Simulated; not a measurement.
## Where O_F puts its levels in the gap of RbScF4 (Cmcm)

Aim: at which Fermi levels does O_F in RbScF4 (Cmcm) change its charge? The model is a cell of 24 host atoms with 1 F taken out and 1 O put in.

Main program and level: unnamed code; place-levels on r2SCAN runs: charge-transition levels and formation energies with image-charge correction and potential alignment at the atomic sites.

## (1) Set-up

The cell holds 24 atoms: 4 Rb, 4 Sc, 1 O and 15 F. Its edges and angles: a = 8.192 Å, b = 6.812 Å, c = 7.992 Å, α = 90.0°, β = 90.0°, γ = 107.5°. It derives from RbScF4 (space group Cmcm). Nearest the centre at fractional (0.250, 0.000, 0.500): O5 at 0.00 Å, Sc3 at 2.05 Å, Sc15 at 2.05 Å, F9 at 2.84 Å, F10 at 2.84 Å, F22 at 2.84 Å, F21 at 2.84 Å, F11 at 2.90 Å.

Coordinates:

```xyz
24
Lattice="-8.1916 0.0000 0.0000 2.0479 -6.4971 0.0000 0.0000 0.0000 7.9925" Properties=species:S:1:pos:R:3 pbc="T T T"
Rb   -2.0479   -2.9983    5.9944
Rb    0.0000   -3.4989    1.9981
Sc    0.0000    0.0000    3.9962
Sc    0.0000    0.0000    0.0000
O    -2.0479    0.0000    3.9962
F    -2.0479    0.0000    0.0000
F    -2.0479   -4.5647    0.3884
F     0.0000   -1.9324    7.6041
F     0.0000   -1.9324    4.3846
F    -2.0479   -4.5647    3.6079
F    -2.0479   -6.0510    5.9944
F     0.0000   -0.4462    1.9981
Rb   -6.1437   -2.9983    5.9944
Rb   -4.0958   -3.4989    1.9981
Sc   -4.0958    0.0000    3.9962
Sc   -4.0958    0.0000    0.0000
F    -6.1437    0.0000    3.9962
F    -6.1437    0.0000    0.0000
F    -6.1437   -4.5647    0.3884
F    -4.0958   -1.9324    7.6041
F    -4.0958   -1.9324    4.3846
F    -6.1437   -4.5647    3.6079
F    -6.1437   -6.0510    5.9944
F    -4.0958   -0.4462    1.9981
```

The host's dielectric constants go in as inputs: (2.16, 2.20, 2.18) for the electrons alone, (7.38, 6.94, 7.66) with the ions, computed on the host (DFPT, PBEsol).

The cell's shortest repeat is 6.8 Å.

## (2) The runs of each charge state

Levels follow from differences of total energies between charge states, each relaxed by itself.

Each atom starts 0.03 Å or so off its site in a random direction: a symmetric start keeps its symmetry, and would miss off-centre moves and Jahn–Teller distortions. Forces are taken at the zone centre alone. The cell holds 1 electron more than the neutral one, with a uniform background that keeps it neutral on the whole.

One of the inputs; charge, spin and start change from state to state.

qm1.relax/input.yaml

```yaml
crystal:
  lattice:
    - [-4.09580862, 0.0, 0.0]
    - [2.04790431, -6.49714736, 0.0]
    - [0.0, 0.0, 7.99248077]
  atoms:
    - { symbol: Rb, position: [0.73073853, 0.46147705, 0.75] }
    - { symbol: Rb, position: [0.26926147, 0.53852295, 0.25] }
    - { symbol: Sc, position: [0.0, 0.0, 0.5] }
    - { symbol: Sc, position: [0.0, 0.0, 0.0] }
    - { symbol: F, position: [0.5, 0.0, 0.5] }
    - { symbol: F, position: [0.5, 0.0, 0.0] }
    - { symbol: F, position: [0.85128607, 0.70257215, 0.04859445] }
    - { symbol: F, position: [0.14871393, 0.29742785, 0.95140555] }
    - { symbol: F, position: [0.14871393, 0.29742785, 0.54859445] }
    - { symbol: F, position: [0.85128607, 0.70257215, 0.45140555] }
    - { symbol: F, position: [0.96566429, 0.93132859, 0.75] }
    - { symbol: F, position: [0.03433571, 0.06867141, 0.25] }
  supercell: [2, 1, 1]
  defects: [{ substitution: { at: 4, symbol: O } }]
total_charge: -1
basis:
  ecutwfc: 500
  xc_grid: 2
hamiltonian:
  xc: r2scan
kpoints:
  mp_grid: { grid: [1, 1, 1] }
scf:
  occupations: { method: fixed }
  max_iter: 60
output:
  forces: true
  charged_corrections: { epsilon: [2.16, 2.2, 2.18], static_epsilon: [7.38, 6.94, 7.66] }
relax:
  f_tol: 0.02
  max_steps: 80
  random_displacement: { amplitude: 0.03, seed: 5840 }
checkpoint:
  write: "../qm1.relax.run"
  compress: false
  write_wavefunctions: true
  write_every: 100000
```

Started as:

```console
$ dft run input.yaml --threads 2 --pin off --max-ram 3768MiB --backend cpu --events-out ev --progress --plain --runs-dir out
```

The relaxed structure is kept and the sampling changed to a 2×2×2 shifted mesh.

The run of this state that the levels use, under r2SCAN:

qm1.point/input.yaml

```yaml
crystal:
  checkpoint: "../qm1.relax.run"
  host: checkpoint
total_charge: -1
basis:
  ecutwfc: 500
  xc_grid: 2
hamiltonian:
  xc: r2scan
kpoints:
  mp_grid: { grid: [2, 2, 2], shift: [0.5, 0.5, 0.5] }
scf:
  occupations: { method: fermi_dirac, width: 0.01 }
  max_iter: 60
output:
  forces: true
  eigenvalues: true
  charged_corrections:
    epsilon: [2.16, 2.2, 2.18]
    static_epsilon: [7.38, 6.94, 7.66]
    defect_position: [0.25, 0.0, 0.5]
  eigenstates: { localisation: true }
  populations: true
  band_densities: [{ bands: [v1, v1] }, { bands: [c1, c1] }]
  write_density: true
  write_potential: true
  volumetric_format: npy
  elf: true
checkpoint:
  read: "../qm1.relax.run"
  write: "../qm1.point.run"
  compress: false
  write_wavefunctions: false
  write_every: 100000
```

Relaxations under r2SCAN at the zone centre alone; times on 2 threads of Arm Neoverse V2, shared host:

```
charge  moment (μB)  occupations    outcome  steps  largest displacement against the far atoms (Å)     time
    −1            0        fixed  converged      7                                            0.13     35 s
     0            1        fixed  converged     17                                            0.35  3.3 min
```

Single points under r2SCAN at a 2×2×2 shifted mesh; times on 2 threads of Arm Neoverse V2, shared host:

```
charge  moment (μB)  occupations    outcome  time
    −1            0  fermi-dirac  converged  33 s
     0            1  fermi-dirac  converged  77 s
```

Distances (Å) from O5 to the nearest atoms after relaxation with r2SCAN:

```
charge  moment (μB)       1.       2.      3.      4.      5.      6.
    −1            0  Sc 1.92  Sc 1.92  F 2.90  F 2.91  F 2.91  F 2.91
     0            1  Sc 2.09  Sc 2.09  F 2.74  F 2.77  F 2.81  F 2.84
```

## (3) place-levels, r2SCAN

A charged cell interacts with its images and the background, and its potential has another zero than the host's. place-levels removes the first by a point-charge model, screened by the static dielectric constant since the ions have relaxed around the charge, and the second by comparing potentials at atoms far from the defect.

The host is a run of the defect-free crystal in the same cutoffs, grids and k-points, so that basis and sampling errors cancel in part in the differences. The host is run in a cell of 12 atoms on a matching mesh. Its band edges are searched through the zone by a band path, so the gap is smaller than, or equal to, that on the mesh. Chemical potentials are energies per atom of F (F2 molecule) and O (O2 molecule), run with the same functional and cutoff.

levels.point.yaml

```yaml
host:
  run: host.point.run
states: [qm1.point.run, q0_M1.point.run]
geometry_from:
  qm1.point.run: qm1.relax.run
  q0_M1.point.run: q0_M1.relax.run
  host.point.run: host.relax.run
chemical_potentials:
  F:
    energy: -806.855705
    dataset: <sha256 of the dataset>
  O:
    energy: -565.983079
    dataset: "<sha256 of the dataset>"
```

Started as:

```console
$ dft place-levels levels.point.yaml -- --threads 2 --pin off --max-ram 3768MiB
```

Numbers of over 12 decimals in the logs are rounded to 6 here.

The log of the run:

```text
(0/-1) 2.702 eV above the valence edge, 4.062 eV under the conduction edge
formation energy of charge 0: +3.921 eV with the Fermi level at the valence edge
formation energy of charge -1: +6.624 eV with the Fermi level at the valence edge
  edges by r2scan, gap 6.764 eV; the host is sampled to repeats of 17.88 Å
  the defect's cells are sampled to repeats of 17.88 Å, like sampling
  charge 0: +0.000 eV for its dipole among its images, +0.000 omitted
  charge -1: -34429.6917 eV with its correction of +0.163 eV, at epsilon [7.38, 6.94, 7.66], aligned at sites: +0.2074 eV, mean over 13 atomic sites at or beyond 3.41 Å from the defect at [0.2500, 0.0000, 0.5000], with +0.184975 for the charge's moments and [...]
  of states[1] (q0_M1.point.run): its alignment with the host at atomic sites is doubtful: the mean over the far sites moves by +0.0564 eV from their farther parts to their nearer, more than 0.05 eV. [...]
  of states[0] (qm1.point.run): how wide its charge is, is not read beside other atoms or cores, and a band state would take no correction. [...]
```

Run time: 0.11 s. Hardware: 2 threads of Arm Neoverse V2, shared host.

Levels between the charges placed, in eV above the valence top:

```
        gap (eV)  (0/−1)
r2SCAN      6.76    2.70
```

Corrections by state:

```
charge  moment (μB)  image terms and alignment (eV)  band filling (eV)                               ε used  over the lowest of its charge, as the program ranks them, band filling apart (eV)
     0          1.0                           0.000                  -                                    -                                                                              0.000
    −1          0.0                           0.163                  -  principal values (6.94, 7.38, 7.66)                                                                              0.000
```

From the program's caveats on the states, each cut to its opening words:

- charge 0 (1 μB): its alignment with the host at atomic sites is doubtful: the mean over the far sites moves by +0.0564 eV from their farther parts to their nearer, more than [...]
- charge 0 (1 μB): its displacements don't fall off away from the defect: farther atoms stand 0.071 Å off the host's places
- charge 0 (1 μB): flagged: stability check not made
- charge −1: how wide its charge is, is not read beside other atoms or cores, and a band state would take no correction
- charge −1: its alignment with the host at atomic sites is doubtful: the mean over the far sites moves by +0.4257 eV from their farther parts to their nearer, more than [...]
- charge −1: the far atoms show a dipole or second moment of the defect's charge, for which the correction takes or leaves out 0.185 eV: further moments aren't read, and [...]
- charge −1: its displacements don't fall off away from the defect: farther atoms stand 0.024 Å off the host's places

Chemical potentials of the elements' reference phases, run alike. Formation energies (elemental references), with the Fermi level at the valence top and at the conduction bottom (gap 6.76 eV):

```
charge  at valence top (eV)  at conduction bottom (eV)  correction included (eV)
     0                 3.92                       3.92                      0.00
    −1                 6.62                      -0.14                      0.16
```

```
Fermi level (eV)  lowest formation energy (eV)
            0.00                          3.92
            0.61                          3.92
            1.23                          3.92
            1.84                          3.92
            2.46                          3.92
            3.07                          3.55
            3.69                          2.93
            4.31                          2.32
            4.92                          1.70
            5.54                          1.09
            6.15                          0.47
            6.76                         -0.14
```

Transition levels lie at 2.70 eV (0/−1) above the valence top. The formation energy turns negative for some Fermi levels (elemental references), which would push the Fermi level away from there.

## (4) The same at the relaxations' own k-points

The relaxations' own energies give the levels at their sampling, for comparison.

levels.relax_mesh.yaml is levels.point.yaml with these lines changed:

```diff
-  run: host.point.run
-states: [qm1.point.run, q0_M1.point.run]
-geometry_from:
-  qm1.point.run: qm1.relax.run
-  q0_M1.point.run: q0_M1.relax.run
-  host.point.run: host.relax.run
+  run: host.relax.run
+states: [qm1.relax.run, q0_M1.relax.run]
```

Started as:

```console
$ dft place-levels levels.relax_mesh.yaml -- --threads 2 --pin off --max-ram 3768MiB
```

The log of the run:

```text
(0/-1) 2.722 eV above the valence edge, 3.991 eV under the conduction edge
formation energy of charge 0: +3.915 eV with the Fermi level at the valence edge
formation energy of charge -1: +6.637 eV with the Fermi level at the valence edge
  edges by r2scan, gap 6.713 eV; the host is sampled to repeats of 6.81 Å
[... the lines on each state left out ...]
```

Elapsed: 0.06 s, on 2 threads of Arm Neoverse V2, shared host.

Levels between neighbouring charges, in eV above the valence top:

```
                       gap (eV)  (0/−1)
the zone centre alone      6.71    2.72
 a 2×2×2 shifted mesh      6.76    2.70
```

Going from the zone centre alone to a 2×2×2 shifted mesh moves the levels that carry no band-filling term by up to 0.02 eV and formation energies against the elements by up to 0.01 eV.

## (5) Summary of results

```
gap of the host                                                             : 6.76 eV (r2SCAN)
level (0/minus 1)                                                           : 2.70 eV above the valence top
lowest of the charges placed, just above the valence top (0.02 eV)          : 0
lowest of the charges placed, just below the conduction bottom (0.02 eV)    : −1
lowest formation energy at mid-gap of the charges run, elemental references : 3.24 eV
```

What this shows: Of the charges placed (−1 and 0), the lowest changes at 2.70 eV (0/−1) above the valence top, in a gap of 6.76 eV. Charges above 0 and below −1 were not placed, so these runs say nothing of levels that involve them. States placed: 0 at 1 μB; −1 at 0 μB. Other spin states or structures, where not listed, weren't placed. O is taken at its element; compounds, which aren't counted here, bound the chemical potentials and would shift these formation energies. Going from the zone centre alone to a 2×2×2 shifted mesh moves the levels that carry no band-filling term by up to 0.02 eV and formation energies against the elements by up to 0.01 eV. The program doubts the alignment of potentials for at least one state, a sign that the cell is small. What this leaves open: the images are only 6.8 Å apart; r2SCAN makes the gap too small and tends to spread out bound carriers; where a gas molecule sets a chemical potential or the host's formation energy, its binding is uncorrected; force components of up to 0.19 eV/Å remain in a run at the final settings.

[Logs are printed without paths, hosts, clocks, repeated set-up lines and the standing remarks that a program may print on its own settings, such as how far it seeks lower states.]

[Hosts, paths, dates, database ids (printed as entryN), source tags and the programs' standing remarks are cut or masked in the printed files.]

[Where a table of states has a column of steps, it counts the stored structures, which are thinned; the runs took as many ionic steps or more.]

[A defect's name tells the site on which it was built; relaxed atoms can leave that site.]

[For some hosts the program warned that the k-mesh of the response run may be too coarse for force constants and the static dielectric constant; such warnings are not shown here.]
